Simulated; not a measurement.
# LiMg (Pm-3m): phonon inputs changed, part 2 of 2

Wanted: the effect of changed and faulty phonon settings on LiMg (Pm-3m).

DFT PBEsol, scalar-relativistic, plane waves, PAW.

So far, highest frequency on the path or at a solved wavevector (cm⁻¹): step 3 (phonons on a q mesh) 329; step 5 (q mesh 2×2×2) 329.

## (6) Test: coarser exchange-correlation grid

The change under test: coarser exchange-correlation grid. A coarse grid for exchange and correlation breaks translation symmetry slightly, which shows in the acoustic modes. Against the base run the input also has a 2×2×2 q mesh.

Input file input.yaml:

```yaml
crystal:
  lattice:
    - [3.4138712483, 0.0, 0.0]
    - [0.0, 3.4138712483, 0.0]
    - [0.0, 0.0, 3.4138712483]
  atoms:
    - { symbol: Li, position: [0.0, 0.0, 0.0] }
    - { symbol: Mg, position: [0.5, 0.5, 0.5] }
kpoints:
  mp_grid: { grid: [12, 12, 12] }
hamiltonian:
  xc: pbesol
scf:
  occupations: { method: methfessel_paxton, width: 0.15 }
output:
  eigenvalues: true
phonons:
  method: dfpt
  qmesh: [2, 2, 2]
  temperatures: { t_max: 1000, t_step: 50 }
  qpath:
    path:
      - [[0.0, 0.0, 0.0], [0.0, 0.5, 0.0], [0.5, 0.5, 0.0], [0.0, 0.0, 0.0], [0.5, 0.5, 0.5], [0.0, 0.5, 0.0]]
      - [[0.5, 0.5, 0.5], [0.5, 0.5, 0.0]]
    npoints: 10
basis:
  xc_grid: 1
```

Command:

```console
> dft run input.yaml --threads 4 --pin off --max-ram 7168MiB --backend cpu --events-out ev --progress --plain --runs-dir out
```

Numbers of over 12 decimals in the logs are rounded to 6 here.

The program printed:

```text
[...]
Crystal: 2 atoms, lattice volume = 39.787 Å³
Basis set: ecut = 420 eV, 751 PW (Γ)
Bands: 11, of which v1, the nominal top of the filled ones, is band 7 counted from 1 (6 counted from 0)
Symmetry: 48 space group operations
k-points: 84 of 1728
[...]
SCF iter   1: F=—  HF=-2115.170658 eV  |F-HF|=—  |Δ(HF+E_count)|=         —  Δρ=1.72e-3  dr2=5.81e-4  ethr=1.77e-3  ⟨swp⟩=5.0  Hψ=5396  notcnv=0
[...]
SCF iter   7: F=-2115.169276 eV  HF=-2115.169276 eV  |F-HF|=4.55e-13  |Δ(HF+E_count)|=  1.16e-10  S|Δr|=    0.00e0  Δρ=1.08e-8  dr2=3.39e-14  ethr=1.00e-12  ⟨swp⟩=6.2  Hψ=3722  notcnv=0
SCF 1 converged in 7 iterations: F = -2115.169276 eV  dr2 = 3.39e-14
[...]
SCF converged after 7 iterations
[...]
Free energy (F): -2115.169276 eV
[...]
Internal energy: -2115.170585 eV  (E = F + TS)
E sigma→0 (E₀):  -2115.169604 eV
Entropy (-TS):   0.001309 eV (0.654 meV/atom)
Fermi energy:    3.787121 eV
[...]
--- Band table (eV; the first three rows and the last of 84) ---
  k-point 0: bands = [... 3 lower, -38.6627, -38.6627, -1.8203, 8.8872, 8.8872, 8.8872, 9.6917, 9.6917]
  k-point 1: bands = [... 3 lower, -38.6626, -38.6626, -1.7418, 7.6010, 8.9673, 8.9673, 9.7773, 11.0053]
  k-point 2: bands = [... 3 lower, -38.6625, -38.6625, -1.5077, 6.0783, 9.2071, 9.2071, 10.0330, 12.5199]
  k-point 83: bands = [... 3 lower, -38.6690, -38.6690, 6.0853, 6.0853, 6.0853, 6.4022, 6.4022, 6.4022]
[...]
ASR residual: 6.063e-4 → 0.000e0 eV/Å²; symmetrization residual: 1.111e-6 eV/Å²
  ASR residual per site (eV/Å²): 3.69e-5 6.06e-4
  Γ frequencies (cm⁻¹): 0.00 0.00 0.00 324.70 324.70 324.70
--- Phonons (arbitrary-q DFPT): 4 irreducible q on the 2×2×2 mesh ---
[...]
interpolated dispersion: 62 rows × 6 modes
[...]
```

It took 24 s on 4 threads of Arm Neoverse V2, shared host; peak memory 0.61 GiB.

This step gave:

- sum-rule residual before enforcement: 6.06e-4 eV/Å²
- mean frequency: 222 cm⁻¹
- lowest mode on the q mesh (acoustic modes at Γ apart): 99.16 cm⁻¹

Frequencies (cm⁻¹) solved at each irreducible wavevector; negative means imaginary. Frequencies by wavevector, by row:

```tsv
q in reciprocal lattice units	star	mode 1	mode 2	mode 3	mode 4	mode 5	mode 6
0 0 0	1	0	0	0	324.7	324.7	324.7
0 0 -0.5	3	155.8	155.8	156.3	277.8	305	305
0 -0.5 -0.5	3	99.2	99.2	159.8	302.3	328.6	328.6
-0.5 -0.5 -0.5	1	187	187	187	307.3	307.3	307.3
```

Patterns of degenerate modes are one choice out of their space. Modes at Γ, with each element's share of the kinetic energy:

```tsv
mode	frequency (cm⁻¹)	symmetry	Li %	Mg %
1	0.0	acoustic	22	78
2	0.0	acoustic	22	78
3	0.0	acoustic	22	78
4	324.7	T1u	78	22
5	324.7	T1u	78	22
6	324.7	T1u	78	22
```

With coarser exchange-correlation grid the modes at Γ move by less than 0.1 cm⁻¹.

## (7) Test: first element's mass doubled

The change under test: first element's mass doubled. Force constants stay, and frequencies scale with the masses. Against the base run the input also has a 2×2×2 q mesh.

Edit input.yaml of step 6 so:

```diff
@@ -25,3 +25,2 @@
     npoints: 10
-basis:
-  xc_grid: 1
+  masses: [{ species: Li, mass: 13.88 }]
```

The program printed:

```text
[...]
Crystal: 2 atoms, lattice volume = 39.787 Å³
Basis set: ecut = 420 eV, 751 PW (Γ), exchange–correlation on 48×48×48 points (8 copies of the dense FFT grid, shifted against one another)
Bands: 11, of which v1, the nominal top of the filled ones, is band 7 counted from 1 (6 counted from 0)
Symmetry: 48 space group operations
k-points: 84 of 1728
[...]
SCF iter   1: F=—  HF=-2115.170659 eV  |F-HF|=—  |Δ(HF+E_count)|=         —  Δρ=1.73e-3  dr2=5.84e-4  ethr=1.77e-3  ⟨swp⟩=5.0  Hψ=5390  notcnv=0
[...]
SCF iter   7: F=-2115.169276 eV  HF=-2115.169276 eV  |F-HF|=4.55e-13  |Δ(HF+E_count)|=  8.23e-11  S|Δr|=    0.00e0  Δρ=1.35e-8  dr2=4.50e-14  ethr=1.00e-12  ⟨swp⟩=5.9  Hψ=3594  notcnv=0
SCF 1 converged in 7 iterations: F = -2115.169276 eV  dr2 = 4.50e-14
[...]
SCF converged after 7 iterations
[...]
Free energy (F): -2115.169276 eV
[...]
Internal energy: -2115.170585 eV  (E = F + TS)
E sigma→0 (E₀):  -2115.169604 eV
Entropy (-TS):   0.001309 eV (0.654 meV/atom)
Fermi energy:    3.787122 eV
[...]
--- Band table (eV; the first three rows and the last of 84) ---
  k-point 0: bands = [... 3 lower, -38.6627, -38.6627, -1.8203, 8.8872, 8.8872, 8.8872, 9.6917, 9.6917]
  k-point 1: bands = [... 3 lower, -38.6627, -38.6627, -1.7418, 7.6010, 8.9673, 8.9673, 9.7773, 11.0053]
  k-point 2: bands = [... 3 lower, -38.6625, -38.6625, -1.5077, 6.0783, 9.2071, 9.2071, 10.0330, 12.5199]
  k-point 83: bands = [... 3 lower, -38.6690, -38.6690, 6.0853, 6.0853, 6.0853, 6.4022, 6.4022, 6.4022]
[...]
ASR residual: 1.503e-5 → 0.000e0 eV/Å²; symmetrization residual: 1.979e-6 eV/Å²
  ASR residual per site (eV/Å²): 8.29e-6 1.50e-5
  Γ frequencies (cm⁻¹): 0.00 0.00 0.00 253.82 253.82 253.82
--- Phonons (arbitrary-q DFPT): 4 irreducible q on the 2×2×2 mesh ---
[...]
interpolated dispersion: 62 rows × 6 modes
[...]
```

It took 19 s on 4 threads; peak memory 0.58 GiB; 71 s of CPU time.

This step gave:

```yaml
sum_rule_residual_before_enforcement: 1.50e-5 eV/Å²
highest_frequency_on_the_path_or_at_a_solved_wavevector: 257 cm⁻¹
mean_frequency: 179.6 cm⁻¹
debye_temperature_second_moment: 351 K
logarithmic_mean_frequency: 167.9 cm⁻¹
highest_optical_mode_at_the_zone_centre_no_lo_to_term: 253.8 cm⁻¹
lowest_optical_zone_centre_mode: 253.8 cm⁻¹
lowest_mode_on_the_q_mesh_acoustic_modes_at_gamma_apart: 89.65 cm⁻¹
zero_point_energy_per_atom: 33.39 meV
heat_capacity_at_300_k: 23.32 J/(mol atoms K)
vibrational_entropy_at_300_k: 31.18 J/(mol atoms K)
```

Frequencies (cm⁻¹) solved at each irreducible wavevector; negative means imaginary. Frequencies by wavevector, by row:

```tsv
q in reciprocal lattice units	star	mode 1	mode 2	mode 3	mode 4	mode 5	mode 6
0 0 0	1	0	0	0	253.8	253.8	253.8
0 0 -0.5	3	155.8	155.8	156.3	196.4	215.7	215.7
0 -0.5 -0.5	3	89.7	89.7	159.8	213.7	257	257
-0.5 -0.5 -0.5	1	187	187	187	217.3	217.3	217.3
```

With first element's mass doubled the modes at Γ move by up to 70.9 cm⁻¹.

## (8) Outcome

```json
{"highest optical mode at the zone centre (no LO-TO term), base": "325 cm⁻¹", "lowest optical zone-centre mode, base": "325 cm⁻¹", "highest optical mode at the zone centre (no LO-TO term), response accuracy high": "325 cm⁻¹", "lowest optical zone-centre mode, response accuracy high": "325 cm⁻¹", "highest optical mode at the zone centre (no LO-TO term), coarser exchange-correlation grid": "325 cm⁻¹", "lowest optical zone-centre mode, coarser exchange-correlation grid": "325 cm⁻¹", "highest optical mode at the zone centre (no LO-TO term), first element's mass doubled": "254 cm⁻¹", "lowest optical zone-centre mode, first element's mass doubled": "254 cm⁻¹"}
```

What this shows: Of the tests that ran, the largest move (70.9 cm⁻¹) comes with first element's mass doubled. With a supercell key the run was refused at the start: a supercell asked of linear response. With response accuracy high the modes at Γ move by less than 0.1 cm⁻¹. With coarser exchange-correlation grid the modes at Γ move by less than 0.1 cm⁻¹. With first element's mass doubled the modes at Γ move by up to 70.9 cm⁻¹. With no gap, or one that is small against the smearing, the frequencies hang on the k mesh and the smearing, most of all near Kohn anomalies. The phonon runs are without spin polarisation, although the cell has an odd electron count. A phonon run warned that its eigensolver left some bands unconverged in a pass. These are harmonic frequencies at zero temperature: anharmonic shifts, linewidths and thermal expansion are left out.

[Logs are printed without paths, hosts, clocks, repeated set-up lines and the standing remarks that a program may print on its own settings, such as how far it seeks lower states.]

[Hosts, paths, dates, database ids (printed as entryN), source tags and the programs' standing remarks are cut or masked in the printed files.]
